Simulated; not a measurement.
# V_N (−1) in a 54-atom cell of GaN (F-43m)

Wanted: the geometry of V_N at charge −1 in GaN (F-43m), and the states that it brings. We take a cell of 54 host atoms with 1 N taken out.

Method: plane-wave PAW DFT, r2SCAN and PBEsol; relaxation and single points of a defect supercell at fixed charge in a uniform background.

This is a report of a sequence of runs, with most program output left out.

## 1. Set-up

The cell holds 53 atoms: 27 Ga and 26 N. Its edges and angles: a = 9.542 Å, b = 9.542 Å, c = 9.542 Å, α = 60.0°, β = 60.0°, γ = 60.0°. It derives from GaN (space group F-43m). Nearest the centre at fractional (0.417, 0.417, 0.417): Ga28 at 1.95 Å, Ga32 at 1.95 Å, Ga44 at 1.95 Å, Ga27 at 1.95 Å, N45 at 3.18 Å, N33 at 3.18 Å, N29 at 3.18 Å, N16 at 3.18 Å. The cell carries charge −1.

As a file:

```xyz
53
Lattice="0.0000 6.7473 6.7473 6.7473 0.0000 6.7473 6.7473 6.7473 0.0000" Properties=species:S:1:pos:R:3 pbc="T T T"
Ga    0.0000    0.0000    0.0000
N     1.1245    1.1245    1.1245
Ga    2.2491    2.2491    0.0000
N     3.3736    3.3736    1.1245
Ga    4.4982    4.4982    0.0000
N     5.6227    5.6227    1.1245
Ga    2.2491    0.0000    2.2491
N     3.3736    1.1245    3.3736
Ga    4.4982    2.2491    2.2491
N     5.6227    3.3736    3.3736
Ga    6.7473    4.4982    2.2491
N     7.8718    5.6227    3.3736
Ga    4.4982    0.0000    4.4982
N     5.6227    1.1245    5.6227
Ga    6.7473    2.2491    4.4982
N     7.8718    3.3736    5.6227
Ga    8.9964    4.4982    4.4982
N    10.1209    5.6227    5.6227
Ga    0.0000    2.2491    2.2491
N     1.1245    3.3736    3.3736
Ga    2.2491    4.4982    2.2491
N     3.3736    5.6227    3.3736
Ga    4.4982    6.7473    2.2491
N     5.6227    7.8718    3.3736
Ga    2.2491    2.2491    4.4982
N     3.3736    3.3736    5.6227
Ga    4.4982    4.4982    4.4982
Ga    6.7473    6.7473    4.4982
N     7.8718    7.8718    5.6227
Ga    4.4982    2.2491    6.7473
N     5.6227    3.3736    7.8718
Ga    6.7473    4.4982    6.7473
N     7.8718    5.6227    7.8718
Ga    8.9964    6.7473    6.7473
N    10.1209    7.8718    7.8718
Ga    0.0000    4.4982    4.4982
N     1.1245    5.6227    5.6227
Ga    2.2491    6.7473    4.4982
N     3.3736    7.8718    5.6227
Ga    4.4982    8.9964    4.4982
N     5.6227   10.1209    5.6227
Ga    2.2491    4.4982    6.7473
N     3.3736    5.6227    7.8718
Ga    4.4982    6.7473    6.7473
N     5.6227    7.8718    7.8718
Ga    6.7473    8.9964    6.7473
N     7.8718   10.1209    7.8718
Ga    4.4982    4.4982    8.9964
N     5.6227    5.6227   10.1209
Ga    6.7473    6.7473    8.9964
N     7.8718    7.8718   10.1209
Ga    8.9964    8.9964    8.9964
N    10.1209   10.1209   10.1209
```

Known beforehand: the electronic dielectric constant, 6.00, and the static one, 10.56, computed on the host (DFPT, PBEsol, on the r2SCAN cell), and a cell off the functional's own equilibrium shifts the ionic part.

The cell's shortest repeat is 9.5 Å.

## 2. Relaxing the atoms, r2SCAN

Each atom starts 0.05 Å or so off its site in a random direction: a symmetric start keeps its symmetry, and would miss off-centre moves and Jahn–Teller distortions. Forces are taken on a 2×2×2 shifted mesh. The cell holds 1 electron more than the neutral one, with a uniform background that keeps it neutral on the whole.

qm1.relax/input.yaml

```yaml
crystal:
  lattice:
    - [0.0, 6.74729083, 6.74729083]
    - [6.74729083, 0.0, 6.74729083]
    - [6.74729083, 6.74729083, 0.0]
  atoms:
    - { symbol: Ga, position: [0.0, 0.0, 0.0] }
    - { symbol: "N", position: [0.08333333, 0.08333333, 0.08333333] }
    - { symbol: Ga, position: [0.0, 0.0, 0.33333333] }
    - { symbol: "N", position: [0.08333333, 0.08333333, 0.41666667] }
    - { symbol: Ga, position: [0.0, 0.0, 0.66666667] }
    - { symbol: "N", position: [0.08333333, 0.08333333, 0.75] }
    - { symbol: Ga, position: [0.0, 0.33333333, 0.0] }
    - { symbol: "N", position: [0.08333333, 0.41666667, 0.08333333] }
    - { symbol: Ga, position: [0.0, 0.33333333, 0.33333333] }
    - { symbol: "N", position: [0.08333333, 0.41666667, 0.41666667] }
    - { symbol: Ga, position: [0.0, 0.33333333, 0.66666667] }
    - { symbol: "N", position: [0.08333333, 0.41666667, 0.75] }
    - { symbol: Ga, position: [0.0, 0.66666667, 0.0] }
    - { symbol: "N", position: [0.08333333, 0.75, 0.08333333] }
    - { symbol: Ga, position: [0.0, 0.66666667, 0.33333333] }
    - { symbol: "N", position: [0.08333333, 0.75, 0.41666667] }
    - { symbol: Ga, position: [0.0, 0.66666667, 0.66666667] }
    - { symbol: "N", position: [0.08333333, 0.75, 0.75] }
    - { symbol: Ga, position: [0.33333333, 0.0, 0.0] }
    - { symbol: "N", position: [0.41666667, 0.08333333, 0.08333333] }
    - { symbol: Ga, position: [0.33333333, 0.0, 0.33333333] }
    - { symbol: "N", position: [0.41666667, 0.08333333, 0.41666667] }
    - { symbol: Ga, position: [0.33333333, 0.0, 0.66666667] }
    - { symbol: "N", position: [0.41666667, 0.08333333, 0.75] }
    - { symbol: Ga, position: [0.33333333, 0.33333333, 0.0] }
    - { symbol: "N", position: [0.41666667, 0.41666667, 0.08333333] }
    - { symbol: Ga, position: [0.33333333, 0.33333333, 0.33333333] }
    - { symbol: Ga, position: [0.33333333, 0.33333333, 0.66666667] }
    - { symbol: "N", position: [0.41666667, 0.41666667, 0.75] }
    - { symbol: Ga, position: [0.33333333, 0.66666667, 0.0] }
    - { symbol: "N", position: [0.41666667, 0.75, 0.08333333] }
    - { symbol: Ga, position: [0.33333333, 0.66666667, 0.33333333] }
    - { symbol: "N", position: [0.41666667, 0.75, 0.41666667] }
    - { symbol: Ga, position: [0.33333333, 0.66666667, 0.66666667] }
    - { symbol: "N", position: [0.41666667, 0.75, 0.75] }
    - { symbol: Ga, position: [0.66666667, 0.0, 0.0] }
    - { symbol: "N", position: [0.75, 0.08333333, 0.08333333] }
    - { symbol: Ga, position: [0.66666667, 0.0, 0.33333333] }
    - { symbol: "N", position: [0.75, 0.08333333, 0.41666667] }
    - { symbol: Ga, position: [0.66666667, 0.0, 0.66666667] }
    - { symbol: "N", position: [0.75, 0.08333333, 0.75] }
    - { symbol: Ga, position: [0.66666667, 0.33333333, 0.0] }
    - { symbol: "N", position: [0.75, 0.41666667, 0.08333333] }
    - { symbol: Ga, position: [0.66666667, 0.33333333, 0.33333333] }
    - { symbol: "N", position: [0.75, 0.41666667, 0.41666667] }
    - { symbol: Ga, position: [0.66666667, 0.33333333, 0.66666667] }
    - { symbol: "N", position: [0.75, 0.41666667, 0.75] }
    - { symbol: Ga, position: [0.66666667, 0.66666667, 0.0] }
    - { symbol: "N", position: [0.75, 0.75, 0.08333333] }
    - { symbol: Ga, position: [0.66666667, 0.66666667, 0.33333333] }
    - { symbol: "N", position: [0.75, 0.75, 0.41666667] }
    - { symbol: Ga, position: [0.66666667, 0.66666667, 0.66666667] }
    - { symbol: "N", position: [0.75, 0.75, 0.75] }
  host:
    repeats: [3, 3, 3]
    atoms:
      - { symbol: Ga, position: [0.0, 0.0, 0.0] }
      - { symbol: "N", position: [0.25, 0.25, 0.25] }
total_charge: -1
basis:
  ecutwfc: 500
  xc_grid: 2
hamiltonian:
  xc: r2scan
  pseudopotentials: { kind: paw, paw: { folder: soft_1 } }
kpoints:
  mp_grid: { grid: [2, 2, 2], shift: [0.5, 0.5, 0.5] }
scf:
  occupations: { method: fixed }
  max_iter: 60
output:
  forces: true
  charged_corrections:
    epsilon: 6.0
    static_epsilon: 10.56
    defect_position: [0.416667, 0.416667, 0.416667]
relax:
  f_tol: 0.02
  max_steps: 80
  random_displacement: { amplitude: 0.05, seed: 997 }
checkpoint:
  write: "../qm1.relax.run"
  compress: false
  write_wavefunctions: true
  write_every: 100000
```

On the command line:

```sh
$ dft run input.yaml --threads 4 --pin off --max-ram 15073MiB --backend cpu --events-out ev --progress --plain --runs-dir out
```

It took 9.5 min on 4 threads of Intel Xeon 6975P-C (Granite Rapids), shared host; peak memory 5.2 GiB; 33 min of CPU time.

Step by step:

```csv
step,energy less that of the first step (eV),largest force component (eV/Å)
1,0.0000,1.5682
2,-1.1534,0.8866
3,-1.5331,0.0932
4,-1.5161,0.2426
5,-1.5343,0.0804
6,-1.5321,0.0844
7,-1.5375,0.0192
8,-1.5378,0.0288
9,-1.5384,0.0352
10,-1.5430,0.0636
11,-1.5648,0.1456
12,-1.6490,0.3216
13,-1.6717,0.4410
14,-1.7791,0.1405
15,-1.7882,0.0319
16,-1.7886,0.0161
```

Relaxation steps 4, 6 were tried and not accepted.

The atoms that moved most (Å, from the sites as typed, ahead of the random displacement, the mean shift of all atoms taken out):

```csv
atom,dx,dy,dz,length
Ga44,0.183,0.111,-0.182,0.281
Ga32,-0.181,-0.109,-0.184,0.280
Ga28,-0.180,0.110,0.184,0.280
Ga27,0.180,-0.114,0.181,0.279
N43,0.076,0.066,-0.076,0.126
N12,-0.076,0.066,0.075,0.125
N22,0.075,-0.066,0.075,0.125
N33,-0.075,-0.065,-0.075,0.124
```

The largest force component ends at 0.0161 eV/Å, within the tolerance of 0.02 eV/Å. The energy fell by 1.79 eV, counted from the randomly displaced start.

The atoms nearest to the centre after the run:

```csv
atom,distance (Å)
Ga27,1.816
Ga32,1.816
Ga44,1.819
Ga28,1.819
N22,3.071
N43,3.074
N12,3.075
N33,3.080
```

## 3. Single point on the relaxed structure

This run also reports how far each state near the gap is spread.

qm1.point/input.yaml

```yaml
crystal:
  checkpoint: "../qm1.relax.run"
  host: checkpoint
total_charge: -1
basis:
  ecutwfc: 500
  xc_grid: 2
hamiltonian:
  xc: r2scan
  pseudopotentials: { kind: paw, paw: { folder: soft_1 } }
kpoints:
  mp_grid: { grid: [2, 2, 2], shift: [0.5, 0.5, 0.5] }
scf:
  occupations: { method: fixed }
  max_iter: 60
output:
  forces: true
  eigenvalues: true
  charged_corrections:
    epsilon: 6.0
    static_epsilon: 10.56
    defect_position: [0.416667, 0.416667, 0.416667]
  eigenstates: { localisation: true }
  populations: true
  band_densities: [{ bands: [v1, v1] }, { bands: [c1, c1] }]
  write_density: true
  write_potential: true
  volumetric_format: npy
checkpoint:
  read: "../qm1.relax.run"
  write: "../qm1.point.run"
  compress: false
  write_wavefunctions: false
  write_every: 100000
```

Wall time 30 s (4 threads); peak memory 4.2 GiB; 1.8 min of CPU time.

States next to the filling edge at the first k-point, on the run's own zero (eigenstates.tsv). The participation number counts the atoms that a state is spread over, of 53; bands count from 0.

```csv
spin,band,energy (eV),occupation,participation,largest share on,share
both,235,8.725,2.00,35.8,N22,0.05
both,236,8.734,2.00,30.3,N53,0.07
both,237,8.777,2.00,29.2,N22,0.06
both,238,9.136,2.00,31.0,N33,0.05
both,239,9.148,2.00,31.7,N6,0.05
both,240,11.527,2.00,12.8,Ga27,0.16
both,241,12.330,0.00,46.2,Ga32,0.06
both,242,12.997,0.00,17.7,Ga32,0.14
both,243,13.243,0.00,11.8,Ga28,0.17
both,244,13.570,0.00,36.0,Ga44,0.07
both,245,14.021,0.00,47.9,Ga52,0.04
```

Under r2SCAN at the first k-point of a 2×2×2 shifted mesh, the highest filled state is spread over 13 of 53 atoms, and the lowest empty one, 0.80 eV above it, is spread over 46 of 53 atoms.

Valence electrons by atom (Löwdin), nearest atoms first, with the excess over far atoms of the same element, which can also hold differences between inequivalent host sites (the log counts sites from 0):

| atom | distance from the centre (Å) | electrons | excess |
| --- | --- | --- | --- |
| Ga27 | 1.82 | 12.479 | 0.299 |
| Ga32 | 1.82 | 12.484 | 0.304 |
| Ga44 | 1.82 | 12.483 | 0.303 |
| Ga28 | 1.82 | 12.483 | 0.303 |
| N22 | 3.07 | 5.788 | -0.027 |
| N43 | 3.07 | 5.788 | -0.026 |
| N12 | 3.08 | 5.789 | -0.026 |
| N33 | 3.08 | 5.788 | -0.027 |

Smooth density of the highest filled band in the ac plane at fractional y = 0.417, through the centre, with atoms of N and Ga within 0.45 Å of it.

Ten even steps from '_' (0.00 Å⁻³) to '@' (0.16 Å⁻³), each cell a mean:
```
________________________..____________________________
______________________________________________________
______________________________________________________
____________________....______________________________
____________________..==::____________________________
__________________..--==..____________________________
____________________--@@**____________________________
______________________..--..__________________________
__________________..__________________________________
________________..::::::..____________________________
__________________..------..__________________________
____________________..------::________________________
..__....______..______..::----::____::--__..________..
--==++%%..__..::--..____..::----..__::@@++==::______..
..::::##--__..--====::____..::--::____--==..::..______
______....____....====::____..::::..____..____________
__________________..==--..______..____________________
__________________..::::..____________________________
______________________________________________________
____________________..________________________________
__________________..****..____________________________
____________________--%%==____________________________
____________________..==..____________________________
____________________..::--____________________________
```
Columns run along a (9.5 Å), rows up along c (9.5 Å). Atoms in or near the plane, at fractional coordinates: N at (0.08, 0.08), N at (0.08, 0.42), N at (0.10, 0.74), N at (0.42, 0.08), Ga at (0.33, 0.33), N at (0.42, 0.75), N at (0.74, 0.10), N at (0.75, 0.42), N at (0.75, 0.75).

Smooth density of the lowest empty band in the ac plane at fractional y = 0.417, through the centre, with atoms of N and Ga within 0.45 Å of it.

Ten even steps from '0' (0.000 Å⁻³) to '9' (0.058 Å⁻³), each cell a mean:
```
100000000000000000000001332
210000000000000000000001333
100000000000000000000001222
000000000011000000000000111
012200000124200000013100000
015930000277410000013410000
014850000049410000001210000
001210022101200000000000000
000000145420000000000000000
000001257753100000000000000
000001257875210000000000000
000001235554311000000000000
124101233321122100122200000
248810244210124320187520000
133620145521136641048310000
000110023553247864101200000
000000010255445775200000000
000000001234334443100000000
000000000001222211000000000
000000000000001000011000000
011000000155100000278300000
133100000039710000157400000
024200000025310000012100000
000100000012200000000001221
```
Columns run along a (9.5 Å), rows up along c (9.5 Å). Atoms in or near the plane, at fractional coordinates: N at (0.08, 0.08), N at (0.08, 0.42), N at (0.10, 0.74), N at (0.42, 0.08), Ga at (0.33, 0.33), N at (0.42, 0.75), N at (0.74, 0.10), N at (0.75, 0.42), N at (0.75, 0.75).

Valence density in the ac plane at fractional y = 0.417, through the centre, with atoms of N and Ga within 0.45 Å of it. It is the smooth field of the valence electrons, not physical close to the nuclei.

Ten steps, logarithmic in the rise over the least value, from '0' (0.06 × 1e0 e/Å³) to '9' (9.20 × 1e0 e/Å³), each cell a mean:
```
433333345433333345532222345
432111134432111134432101134
332100013432100013332100012
444210013454310013454310012
566531013577531013577531012
477753112577753223577753212
467774222467764333467764333
445664333345554445445554344
533333334433333345533333345
432111123443211124432111134
432100012333210013332100023
554210001122211013454310013
676521111111221123577531124
677753222111122223577753223
467764454321112343467764333
445654578632112344345554444
433333479852111234322333345
432111246753100123321111134
332100023443100013332100013
454210013454210023554310013
677531013576521024677531013
577753123577753223577753123
467764333467764333467754333
445654344446654445444543344
```
Columns run along a (9.5 Å), rows up along c (9.5 Å). Atoms in or near the plane, at fractional coordinates: N at (0.08, 0.08), N at (0.08, 0.42), N at (0.10, 0.74), N at (0.42, 0.08), Ga at (0.33, 0.33), N at (0.42, 0.75), N at (0.74, 0.10), N at (0.75, 0.42), N at (0.75, 0.75).

## 4. Single point, PBEsol

PBEsol on the same structure is run to see how far the result rests on the functional, though not on the errors that semilocal functionals share.

qm1.pbesol/input.yaml

```yaml
crystal:
  checkpoint: "../qm1.relax.run"
  host: checkpoint
total_charge: -1
basis:
  ecutwfc: 420
  xc_grid: 2
hamiltonian:
  xc: pbesol
  pseudopotentials: { kind: paw, paw: { folder: soft_1 }, xc_functional: pbe }
kpoints:
  mp_grid: { grid: [2, 2, 2], shift: [0.5, 0.5, 0.5] }
scf:
  occupations: { method: fermi_dirac, width: 0.01 }
  max_iter: 60
output:
  forces: true
  eigenvalues: true
  charged_corrections:
    epsilon: 6.0
    static_epsilon: 10.56
    defect_position: [0.416667, 0.416667, 0.416667]
checkpoint:
  write: "../qm1.pbesol.run"
  compress: false
  write_wavefunctions: false
  write_every: 100000
```

Run time: 35 s. Hardware: 4 threads; peak memory 3.3 GiB.

Under PBEsol at a 2×2×2 shifted mesh the largest force component on this structure is 0.13 eV/Å, so it isn't at rest in these settings. Filled and empty levels lie 0.60 eV apart, against 0.80 eV under r2SCAN at the same k-points.

From the caveats of place-levels on the r2SCAN run of this state at a 2×2×2 shifted mesh, each cut to its opening words:

- charge −1: a band-filling correction moves a carrier to the host's band edge, which changes its energy by -0.053 eV

## 5. Outcome

```yaml
charge: −1
total_moment: none, the run has no spin polarisation
energy_gained_in_the_first_finished_relaxation_of_this_state_as_set_up: 1.79 eV, from the randomly displaced start
largest_displacement_from_the_ideal_sites_r2scan: 0.28 Å
atoms_nearest_to_the_centre_r2scan: Ga 1.82, Ga 1.82, Ga 1.82, Ga 1.82, N 3.07, N 3.07, N 3.08, N 3.08 Å
highest_filled_state_at_the_first_k_point: spread over 13 of 53 atoms
lowest_empty_state_at_the_first_k_point: 0.80 eV above it, spread over 46 of 53 atoms
```

In words: At charge −1 the cell relaxes by 1.79 eV from its start (a figure that depends in part on that start) in its first finished relaxation; after the last one (r2SCAN) atoms stand up to 0.28 Å from the ideal sites; at the first k-point the highest filled state is spread over 13 of 53 atoms and the lowest empty one lies 0.80 eV above it. place-levels (r2SCAN) holds charge −1 at 0 μB (lowest) and 2 μB (0.35 eV over the lowest), and puts (0/−1) at 2.64 eV (with band filling) above the valence top, with a gap of 2.17 eV. The energy fell by 1.789 eV from the randomly displaced start; against the sites as typed, Ga44 ends farthest off, by 0.28 Å, once the mean shift is taken out. Against a neutral run at the same places, place-levels reads the difference in charge as narrow (1.15 Å where it is widest against the cell, wide from 1.35 Å); the carrier so read can be that of either run. Under r2SCAN at a 2×2×2 shifted mesh, the place-levels run that reads this state adds a band-filling term of -0.05 eV, which it does where it finds carriers beyond a band edge of the host. Under PBEsol at a 2×2×2 shifted mesh, the place-levels run that reads this state adds a band-filling term of -0.31 eV, which it does where it finds carriers beyond a band edge of the host. Limits: r2SCAN makes the gap too small and tends to spread out bound carriers.

[Logs are printed without paths, hosts, clocks, repeated set-up lines and the standing remarks that a program may print on its own settings, such as how far it seeks lower states.]

[Hosts, paths, dates, database ids (printed as entryN), source tags and the programs' standing remarks are cut or masked in the printed files.]

[A defect's name tells the site on which it was built; relaxed atoms can leave that site.]

[For some hosts the program warned that the k-mesh of the response run may be too coarse for force constants and the static dielectric constant; such warnings are not shown here.]
